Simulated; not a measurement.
# Band gap of RbCaH3 (Pm-3m) from density functionals to GW

What gap does each level of theory give for RbCaH3 (Pm-3m), and in what time?

Program: an electronic-structure code. Level of theory: density functionals, hybrids and G0W0, plane waves, PAW. Results are calculated unless marked as measured.

### Step 1. Starting point

Symmetry: Pm-3m, No. 221, cubic system. Conventional cell: a = 4.547 Å, b = 4.547 Å, c = 4.547 Å, α = 90.00°, β = 90.00°, γ = 90.00°. Nearest to Rb lie 12 H at 3.22 Å. Ca has 6 H at 2.27 Å nearest. H has 2 Ca at 2.27 Å and 8 H at 3.22 Å and 4 Rb at 3.22 Å nearest. Farther neighbours are not listed.

The cell and positions come from the Crystallography Open Database and are kept as given unless a step says otherwise. The default PAW set here is soft_2. Its files were made with PBE.

### Step 2. LDA on the 6×6×6 mesh

This step: DFT, LDA, plane waves, PAW.

input.yaml reads:

```yaml
crystal:
  lattice:
    - [4.547, 0.0, 0.0]
    - [0.0, 4.547, 0.0]
    - [0.0, 0.0, 4.547]
  atoms:
    - { symbol: Rb, position: [0.0, 0.0, 0.0] }
    - { symbol: Ca, position: [0.5, 0.5, 0.5] }
    - { symbol: H, position: [0.0, 0.5, 0.5] }
    - { symbol: H, position: [0.5, 0.0, 0.5] }
    - { symbol: H, position: [0.5, 0.5, 0.0] }
kpoints:
  mp_grid: { grid: [6, 6, 6] }
  band_path:
    path: [[0.0, 0.0, 0.0], [0.0, 0.5, 0.0], [0.5, 0.5, 0.0], [0.5, 0.5, 0.5]]
    npoints: 1
hamiltonian:
  xc: lda
scf:
  occupations: { method: fixed }
  n_extra_bands: 5
output:
  forces: true
  stress: true
  eigenvalues: true
```

On the command line:

```sh
$ dft run input.yaml --threads 3 --pin off --max-ram 64512MiB --backend cuda --events-out ev --progress --plain --runs-dir out --devices 1 --max-vram 24GiB  # rebuilt from the run's record
```

Numbers of over 12 decimals in the logs are rounded to 6 here.

What it wrote:

```text
scf.n_extra_bands = 5 over 11 filled bands (N_el = 22.0): the run solves 16 bands
GPUs: using 1 of 1 available (devices: 1).
Engine: dft, x86_64-unknown-linux-gnu
Pseudopotentials: kind: paw
Pseudopotential: Rb, paw, valence charge 9, recommended cutoff 420 eV (normal), Rb.paw
Pseudopotential: Ca, paw, valence charge 10, recommended cutoff 420 eV (normal), Ca.paw
Pseudopotential: H, paw, valence charge 1, recommended cutoff 420 eV (normal), H.paw
Functional definition: SPW92
  exchange = slater_x
  correlation = pw_c
device memory: the entry about to start is reckoned to put 0.9 GiB on a device that reports 69.7 GiB free (of which the cap on the GPU budget leaves the run 24.0 GiB)
GPU FFT provider: cuFFT
GPU libraries: cuBLAS 13.8.2, cuFFT 12.4.0, cuSOLVER 12.3.4
Crystal: 5 atoms, lattice volume = 94.010 Å³
Basis set: ecut = 420 eV, 1839 PW (Γ)
Bands: 16, of which v1, the nominal top of the filled ones, is band 11 counted from 1 (10 counted from 0)
Symmetry: 48 space group operations
Space group: Pm-3m (ITA 221), of the structure as read, at distance tolerance 4.5e-5 Å
k-points: 20 of 216
Non-local potential: Rb, projectors of the file, l = 0: 3, l = 1: 2, l = 2: 2
Non-local potential: Ca, projectors of the file, l = 0: 3, l = 1: 2, l = 2: 2
Non-local potential: H, projectors of the file, l = 0: 2, l = 1: 1
PAW form: soft (Blöchl's): semilocal exchange-correlation on the pseudo side does not see the compensation charge
PAW frozen core: Rb, regenerated for the run's functional, and the local potential with it (the file was generated under x = pbe(κ = 0.804, μ = 0.219515), c = pbe(β = 0.066725))
PAW frozen core: Ca, regenerated for the run's functional, and the local potential with it (the file was generated under x = pbe(κ = 0.804, μ = 0.219515), c = pbe(β = 0.066725))
PAW one-centre angular grid: Rb, 110 points (default); XC on 64 Gauss nodes
PAW one-centre angular grid: Ca, 110 points (default); XC on 64 Gauss nodes
PAW one-centre angular grid: H, 110 points (default); XC on 64 Gauss nodes
Initial density: superposition of atomic densities (neutral atoms: chi_scale 0, normalization atom), corrected by the library's trained network
Initial wavefunctions: pseudopotential atomic-orbital guess
GPU buffer pool allocated for 32768 grid points (all kernels)
GPU transforms: local potential and band sums: pruned to the plane-wave sphere, on 32×32×32
Functional: x = slater, c = lda
SCF iter   1: F=—  HF=-4992.321795 eV  |F-HF|=—  |Δ(HF+E_count)|=         —  Δρ=1.07e-2  dr2=9.74e-2  ethr=1.77e-3  ⟨swp⟩=4.8  Hψ=1532  notcnv=0  defer=42
preconditioner: auto → Resta (q_TF=auto, 2.142 Å⁻¹)  ε∞=2.7  [insulator: Δε(μ)=2.760 eV  Ē_g=10.305 eV  n_scr=18 (ndim 8)  ℏωp=13.3 eV  f_vac=0.000  ε∞_Penn≈2.7]
SCF iter   2: F=—  HF=-4992.292861 eV  |F-HF|=—  |Δ(HF+E_count)|=   2.89e-2  Δρ=4.27e-3  dr2=1.61e-2  ethr=4.43e-4  ⟨swp⟩=1.9  Hψ=506  notcnv=0  defer=45
SCF iter   3: F=—  HF=-4992.287398 eV  |F-HF|=—  |Δ(HF+E_count)|=   5.46e-3  Δρ=4.44e-4  dr2=1.24e-4  ethr=7.30e-5  ⟨swp⟩=2.0  Hψ=407  notcnv=0  defer=52
SCF iter   4: F=—  HF=-4992.287422 eV  |F-HF|=—  |Δ(HF+E_count)|=   2.34e-5  Δρ=1.02e-4  dr2=5.22e-6  ethr=5.62e-7  ⟨swp⟩=2.1  Hψ=365  notcnv=0  defer=52
SCF iter   5: F=—  HF=-4992.287477 eV  |F-HF|=—  |Δ(HF+E_count)|=   5.55e-5  Δρ=1.49e-5  dr2=1.22e-7  ethr=2.37e-8  ⟨swp⟩=2.5  Hψ=515  notcnv=0  defer=24
SCF iter   6: F=-4992.287477 eV  HF=-4992.287477 eV  |F-HF|=9.76e-9  |Δ(HF+E_count)|=   7.21e-8  Δρ=4.62e-6  dr2=1.69e-8  ethr=4.55e-10  ⟨swp⟩=11.7  Hψ=2306  notcnv=0
SCF 1 converged in 6 iterations: F = -4992.287477 eV  dr2 = 1.69e-8
[...]
concurrent solve slots: 2 of 3 are kept, ahead of what memory takes: no pass of the eigensolver takes more rounds on 2
device memory: the entry about to start is reckoned to put 0.6 GiB on a device that reports 70.3 GiB free (of which the cap on the GPU budget leaves the run 24.0 GiB)
NSCF: frozen V_eff on 4 k-points
SCF converged after 6 iterations
Free energy (F): -4992.287477 eV
Harris-Foulkes:  -4992.287477 eV  (|F-HF|=9.76e-9)
Internal energy: -4992.287477 eV  (E = F + TS)
E sigma→0 (E₀):  -4992.287477 eV
Fermi energy:    1.816831 eV
--- Per-component energies (eV) ---
  E_band       = -263.939850
  E_kinetic    = 507.688019
  E_local      = -1423.442461  (includes V_loc(G=0)·N_el)
  E_nonlocal   = 247.905793
  E_hartree    = 425.431745
  E_xc         = -289.775262
  E_vxc        = -339.665431  (∫ρ·V_xc dr)
  E_paw        = -3340.979167  (= ΣΔE_a)
  E_vpaw       = -107.287914  (= ΣTr[D̂ρ^β])
  E_aug_tail   = -0.003221  (compensation charges beyond the density's cutoff)
  E_ewald      = -1119.667348
  E_core_change = 0.554425  (= ΣΔE_core)
  E_smearing   = -0.000000  (= −TS)
  E_closure    = -0.000000  (closes the sum)
  Σ components = -4992.287477   (vs F -4992.287477, Δ=0.00e0)
--- Forces (eV/Å), atoms counted from 1 ---
  atom   1  Rb    -0.00000000    -0.00000000     0.00000000
  atom   2  Ca    -0.00000000     0.00000000     0.00000000
  atom   3  H     -0.00000000     0.00000000    -0.00000000
  atom   4  H     -0.00000000    -0.00000000     0.00000000
  atom   5  H     -0.00000000    -0.00000000     0.00000000
  max |Σ_I F_I| component: 3.13e-25 eV/Å
--- Stress (GPa, compression-positive) ---
       -2.402390       0.000000       0.000000
        0.000000      -2.402390       0.000000
        0.000000       0.000000      -2.402390
  P = ⅓ Tr σ = -2.4024 GPa (-24.024 kbar)
--- Band table (eV; the first three rows and the last of 20) ---
  k-point 0: bands = [... 7 lower, -7.4933, -0.9891, 1.4523, 1.4523, 7.7175, 7.7175, 7.7175, 9.0293, ... 1 higher]
  k-point 1: bands = [... 7 lower, -7.4901, -0.7611, 1.4749, 1.5096, 7.5733, 7.5733, 7.7844, 8.1253, ... 1 higher]
  k-point 2: bands = [... 7 lower, -7.4837, -0.1794, 1.3613, 1.6325, 7.3341, 7.3341, 7.5509, 7.8344, ... 1 higher]
  k-point 19: bands = [... 7 lower, -7.6194, 1.6196, 1.6196, 1.6196, 6.0407, 6.0407, 6.0407, 7.2907, ... 1 higher]
```

Wall time 3.5 s (1 × NVIDIA H100 80GB HBM3 (shared by 3 runs) with 3 threads of AMD EPYC 7R13 (Zen 3), shared host); peak memory 0.92 GiB; 3.2 s of CPU time.

Reading the cycles: dr2 is the Hartree energy of the density residual (eV), the measure of convergence; HF is the Harris–Foulkes estimate of the energy, which meets the free energy F at convergence.

Numbers from this step:

```
pressure             : -2.402 GPa
gap                  : 2.933 eV
valence top at       : M
conduction bottom at : M
least direct gap     : 2.933 eV
```

Over mesh and listed points the gap is 2.933 eV, direct, at k = (0.500, 0.500, 0.000).

### Step 3. PBE on the 6×6×6 mesh

Levels along a band path and on the mesh show where this functional puts the band edges.

This step: DFT, PBE, plane waves, PAW.

Changes to input.yaml since step 2:

```diff
@@ -14,8 +14,10 @@
   band_path:
-    path: [[0.0, 0.0, 0.0], [0.0, 0.5, 0.0], [0.5, 0.5, 0.0], [0.5, 0.5, 0.5]]
-    npoints: 1
+    path:
+      - [[0.0, 0.0, 0.0], [0.0, 0.5, 0.0], [0.5, 0.5, 0.0], [0.0, 0.0, 0.0], [0.5, 0.5, 0.5], [0.0, 0.5, 0.0]]
+      - [[0.5, 0.5, 0.5], [0.5, 0.5, 0.0]]
+    npoints: 10
 hamiltonian:
-  xc: lda
+  xc: pbe
 scf:
-  occupations: { method: fixed }
+  occupations: { method: fermi_dirac, width: 0.02 }
   n_extra_bands: 5
@@ -25 +27,5 @@
   eigenvalues: true
+  write_density: true
+  write_potential: true
+  elf: true
+  volumetric_format: npy
```

What it wrote:

```text
[...]
GPUs: using 1 of 1 available (devices: 1).
[...]
GPU FFT provider: cuFFT
GPU libraries: cuBLAS 13.8.2, cuFFT 12.4.0, cuSOLVER 12.3.4
Crystal: 5 atoms, lattice volume = 94.010 Å³
Basis set: ecut = 420 eV, 1839 PW (Γ), exchange–correlation on 64×64×64 points (8 copies of the dense FFT grid, shifted against one another)
Bands: 16, of which v1, the nominal top of the filled ones, is band 11 counted from 1 (10 counted from 0)
Symmetry: 48 space group operations
[...]
k-points: 20 of 216
[...]
GPU buffer pool allocated for 32768 grid points (all kernels)
[...]
SCF iter   1: F=—  HF=-5133.748872 eV  |F-HF|=—  |Δ(HF+E_count)|=         —  Δρ=9.27e-4  dr2=1.26e-3  ethr=1.77e-3  ⟨swp⟩=8.5  Hψ=2254  notcnv=0
[...]
SCF iter   6: F=-5133.749500 eV  HF=-5133.749500 eV  |F-HF|=2.40e-9  |Δ(HF+E_count)|=   3.89e-8  Δρ=1.37e-6  dr2=1.16e-9  ethr=1.17e-10  ⟨swp⟩=10.1  Hψ=2273  notcnv=0
SCF 1 converged in 6 iterations: F = -5133.749500 eV  dr2 = 1.16e-9
[...]
NSCF: frozen V_eff on 62 k-points, pencils in batches of 32, up to order 72
SCF converged after 6 iterations
Free energy (F): -5133.749500 eV
[...]
Internal energy: -5133.749500 eV  (E = F + TS)
E sigma→0 (E₀):  -5133.749500 eV
Fermi energy:    3.639875 eV
[...]
--- Stress (GPa, compression-positive) ---
       -0.117146       0.000000       0.000000
        0.000000      -0.117146       0.000000
        0.000000       0.000000      -0.117146
  P = ⅓ Tr σ = -0.1171 GPa (-1.171 kbar)
--- Band table (eV; the first three rows and the last of 20) ---
  k-point 0: bands = [... 7 lower, -7.3382, -0.6736, 1.6455, 1.6455, 8.1865, 8.1865, 8.1865, 9.5347, ... 1 higher]
  k-point 1: bands = [... 7 lower, -7.3352, -0.4550, 1.6681, 1.6979, 8.0438, 8.0438, 8.2515, 8.6113, ... 1 higher]
  k-point 2: bands = [... 7 lower, -7.3292, 0.0987, 1.5727, 1.8095, 7.8064, 7.8064, 8.0142, 8.2930, ... 1 higher]
  k-point 19: bands = [... 7 lower, -7.4557, 1.8076, 1.8076, 1.8076, 6.5216, 6.5216, 6.5216, 7.8657, ... 1 higher]
```

Wall time 9.3 s (1 × NVIDIA H100 80GB HBM3 (shared by 3 runs) with 3 threads); peak memory 0.98 GiB; 3.6 s of CPU time.

Numbers from this step:

```
pressure             : -0.1171 GPa
filled bands         : 11
gap                  : 3.281 eV
valence top at       : M
conduction bottom at : M
least direct gap     : 3.281 eV
```

Over mesh and path the gap is 3.281 eV, direct, at k = (0.500, 0.500, 0.000). PBE against LDA: 3.281 − 2.933 = +0.348 eV, with the same mesh, files and cutoff, and both edges at the same k points.

### Step 4. PBE+SOC on the 6×6×6 mesh

This run has two-component orbitals with spin-orbit coupling.

This step: DFT, PBE with spin-orbit coupling, plane waves, PAW.

input.yaml, the sections that differ from step 3:

```yaml
kpoints:
  mp_grid: { grid: [6, 6, 6] }
  band_path:
    path: [[0.0, 0.0, 0.0], [0.0, 0.5, 0.0], [0.5, 0.5, 0.0], [0.5, 0.5, 0.5]]
    npoints: 1
scf:
  occupations: { method: fixed }
  n_extra_bands: 10
magnetization:
  noncollinear: true
  spin_orbit: true
output:
  forces: true
  stress: true
  eigenvalues: true
# crystal, hamiltonian: as in step 3
```

What it wrote:

```text
[...]
GPUs: using 1 of 1 available (devices: 1).
[...]
non-collinear run that drives no moment, with spin-orbit: no starting moment large enough to seed its density (crystal.atoms[].spin), no starting occupations that ask for one, no magnetisation constraint and no magnetic field, so the semilocal B_xc is pinned to zero
[...]
k-point 0: bands = [... 18 lower, 1.6454, 1.6454, 1.6454, 1.6454, 8.1825, 8.1825, 8.1825, 8.1825, ... 6 higher]
  k-point 1: bands = [... 18 lower, 1.6680, 1.6680, 1.6978, 1.6978, 8.0370, 8.0370, 8.0500, 8.0500, ... 6 higher]
  k-point 2: bands = [... 18 lower, 1.5727, 1.5727, 1.8094, 1.8094, 7.7952, 7.7952, 7.8163, 7.8163, ... 6 higher]
  k-point 19: bands = [... 18 lower, 1.8147, 1.8147, 1.8147, 1.8147, 6.4617, 6.4617, 6.5506, 6.5506, ... 6 higher]
[key lines of the parts left out:]
SCF converged after 7 iterations
Magnetization: |M| = 0.0000 μB,  M = (+0.0000, +0.0000, +0.0000) μB
Free energy (F): -5134.299443 eV
Fermi energy:    1.996901 eV
P = ⅓ Tr σ = -0.1183 GPa (-1.183 kbar)
```

Wall time 5.3 s (1 × NVIDIA H100 80GB HBM3 (shared by 3 runs) with 3 threads); peak memory 0.97 GiB; 9.3 s of CPU time.

Numbers from this step:

```yaml
pressure: -0.1183 GPa
gap: 3.274 eV
valence_top_at: M
conduction_bottom_at: M
least_direct_gap: 3.274 eV
```

Over mesh and listed points the gap is 3.274 eV, direct, at k = (0.500, 0.500, 0.000). PBE+SOC against PBE: 3.274 − 3.281 = −0.007 eV, with the same mesh, set of files (read in its fully relativistic form for the spin-orbit run) and cutoff, and both edges at the same k points. The spin-orbit run sees mesh and listed points alone, so its gap is an upper bound: the coupling can move an edge off these points, and the change over the zone, its sign included where it is small, is not known.

### Step 5. r2SCAN on the 6×6×6 mesh

r2SCAN is a meta-GGA: it depends on the kinetic-energy density as well as on the density and its gradient.

This step: DFT, r2SCAN, plane waves, PAW.

Changes to input.yaml since step 4:

```diff
@@ -17,9 +17,6 @@
 hamiltonian:
-  xc: pbe
+  xc: r2scan
 scf:
   occupations: { method: fixed }
-  n_extra_bands: 10
-magnetization:
-  noncollinear: true
-  spin_orbit: true
+  n_extra_bands: 5
 output:
```

What it wrote:

```text
[...]
GPUs: using 1 of 1 available (devices: 1).
[...]
GPU FFT provider: cuFFT
GPU libraries: cuBLAS 13.8.2, cuFFT 12.4.0, cuSOLVER 12.3.4
Crystal: 5 atoms, lattice volume = 94.010 Å³
Basis set: ecut = 500 eV, 2373 PW (Γ), exchange–correlation on 144×144×144 points (64 copies of the dense FFT grid, shifted against one another)
[...]
k-point 0: bands = [... 7 lower, -7.9470, -0.9634, 1.3609, 1.3609, 8.5487, 8.5487, 8.5487, 9.8126, ... 1 higher]
  k-point 1: bands = [... 7 lower, -7.9440, -0.7442, 1.3813, 1.4126, 8.3847, 8.3847, 8.6155, 8.9217, ... 1 higher]
  k-point 2: bands = [... 7 lower, -7.9380, -0.1926, 1.2888, 1.5223, 8.1165, 8.1165, 8.3299, 8.5293, ... 1 higher]
  k-point 19: bands = [... 7 lower, -8.0607, 1.5081, 1.5081, 1.5081, 6.7175, 6.7175, 6.7175, 8.2440, ... 1 higher]
[key lines of the parts left out:]
SCF converged after 6 iterations
Free energy (F): -5149.988489 eV
Fermi energy:    1.685501 eV
P = ⅓ Tr σ = -0.5219 GPa (-5.219 kbar)
```

Run time: 5.8 s. Hardware: 1 × NVIDIA H100 80GB HBM3 (shared by 3 runs) with 3 threads; peak memory 1 GiB.

Numbers from this step:

| Item | Value |
| --- | --- |
| pressure | -0.5219 GPa |
| gap | 3.783 eV |
| valence top at | M |
| conduction bottom at | M |
| least direct gap | 3.783 eV |

Over mesh and listed points the gap is 3.783 eV, direct, at k = (0.500, 0.500, 0.000). r2SCAN against PBE: 3.783 − 3.281 = +0.502 eV. The runs also differ in plane-wave cutoff (420 eV and 500 eV), so how much of this comes from the functional alone is not known.

### Step 6. HSE06 on the 4×4×4 mesh

HSE06 mixes in a quarter of exact exchange at short range.

This step: DFT, HSE06, plane waves, PAW.

Changes to input.yaml since step 5:

```diff
@@ -12,3 +12,3 @@
 kpoints:
-  mp_grid: { grid: [6, 6, 6] }
+  mp_grid: { grid: [4, 4, 4] }
   band_path:
@@ -17,3 +17,3 @@
 hamiltonian:
-  xc: r2scan
+  xc: hse06
 scf:
```

What it wrote:

```text
[...]
P = ⅓ Tr σ = -0.3275 GPa (-3.275 kbar)
--- Band table (eV; the first three rows and the last of 10) ---
  k-point 0: bands = [... 7 lower, -8.7009, -1.7015, 0.9058, 0.9058, 9.1173, 9.1173, 9.1173, 9.9290, ... 1 higher]
  k-point 1: bands = [... 7 lower, -8.6947, -1.1857, 0.8893, 1.0206, 8.7012, 8.7854, 8.7854, 9.0922, ... 1 higher]
  k-point 2: bands = [... 7 lower, -8.6885, -0.3760, 0.5354, 1.1442, 8.3658, 8.5344, 8.5344, 8.9928, ... 1 higher]
  k-point 9: bands = [... 7 lower, -8.8193, 1.0092, 1.0092, 1.0092, 7.0660, 7.0660, 7.0660, 8.2327, ... 1 higher]
[key lines of the parts left out:]
Free energy (F): -5137.282853 eV
Fermi energy:    1.195961 eV
```

Elapsed: 15 s, on 1 × NVIDIA H100 80GB HBM3 (shared by 3 runs) with 3 threads; peak memory 1.6 GiB; 22 s of CPU time.

Numbers from this step:

| Property | Result |
| --- | --- |
| gap | 4.466 eV |
| valence top at | M |
| conduction bottom at | M |
| least direct gap | 4.466 eV |
| exact-exchange fraction | 0.25 |

Over mesh and listed points the gap is 4.466 eV, direct, at k = (0.500, 0.500, 0.000). HSE06 against PBE: 4.466 − 3.281 = +1.185 eV. The runs also differ in mesh (6×6×6 and 4×4×4), so how much of this comes from the functional alone is not known. The program's warnings for this run: stress exchange threshold loose; stress scf threshold loose.

### Step 7. PBE0 on the 4×4×4 mesh

PBE0 mixes in a quarter of exact exchange at all distances.

This step: DFT, PBE0, plane waves, PAW.

Changes to input.yaml since step 6:

```diff
@@ -17,3 +17,3 @@
 hamiltonian:
-  xc: hse06
+  xc: pbe0
 scf:
@@ -25 +25,5 @@
   eigenvalues: true
+  write_density: true
+  write_potential: true
+  elf: true
+  volumetric_format: npy
```

What it wrote:

```text
[...]
GPUs: using 1 of 1 available (devices: 1).
[...]
GPU FFT provider: cuFFT
GPU libraries: cuBLAS 13.8.2, cuFFT 12.4.0, cuSOLVER 12.3.4
Crystal: 5 atoms, lattice volume = 94.010 Å³
Basis set: ecut = 420 eV, 1839 PW (Γ), exchange–correlation on 64×64×64 points (8 copies of the dense FFT grid, shifted against one another)
[...]
P = ⅓ Tr σ = -0.3551 GPa (-3.551 kbar)
--- Band table (eV; the first three rows and the last of 10) ---
  k-point 0: bands = [... 7 lower, -9.1070, -2.1497, 0.4973, 0.4973, 9.4979, 9.4979, 9.4979, 10.2817, ... 1 higher]
  k-point 1: bands = [... 7 lower, -9.1006, -1.6270, 0.4807, 0.6170, 9.0537, 9.1637, 9.1637, 9.4442, ... 1 higher]
  k-point 2: bands = [... 7 lower, -9.0942, -0.8010, 0.1158, 0.7457, 8.7113, 8.9121, 8.9121, 9.3494, ... 1 higher]
  k-point 9: bands = [... 7 lower, -9.2277, 0.6057, 0.6057, 0.6057, 7.4224, 7.4224, 7.4224, 8.5746, ... 1 higher]
[key lines of the parts left out:]
Free energy (F): -5137.400366 eV
Fermi energy:    0.798331 eV
```

Elapsed: 9.2 s, on 1 × NVIDIA H100 80GB HBM3 (shared by 3 runs) with 3 threads; peak memory 1.6 GiB; 15 s of CPU time.

Numbers from this step:

- gap: 5.198 eV
- valence top at: M
- conduction bottom at: M
- least direct gap: 5.198 eV
- exact-exchange fraction: 0.25

Over mesh and listed points the gap is 5.198 eV, direct, at k = (0.500, 0.500, 0.000). PBE0 against HSE06: 5.198 − 4.466 = +0.732 eV, with the same mesh, files and cutoff, and both edges at the same k points. The program's warnings for this run: stress exchange threshold loose; stress scf threshold loose.

(Continued in part 2 of 2.)

[Paths, hosts, dates, memory and timing lines, banners, echoed tables and standing remarks are left out of the program output.]

[Logs are printed without paths, hosts, clocks, repeated set-up lines and the standing remarks that a program may print on its own settings, such as how far it seeks lower states.]

[Runs of the session that timed out or met a known fault of the program may be left out.]

[Cells called generated may have been cut or substituted from an entry of the Crystallography Open Database or the Materials Project.]

[Hosts, paths, dates, database ids (printed as entryN), source tags and the programs' standing remarks are cut or masked in the printed files.]

[Where an RPA ε∞ is given, it is that of the G0W0 mesh and is not shown converged in it. Names of k-points follow the symmetry that the program found, which can be lower than the space group named. Band edges on a path are those of the sampled points; other points can move an edge, and change direct to indirect where valleys lie close.]

[Hybrid gaps are those of their k-mesh and are not shown converged in it.]
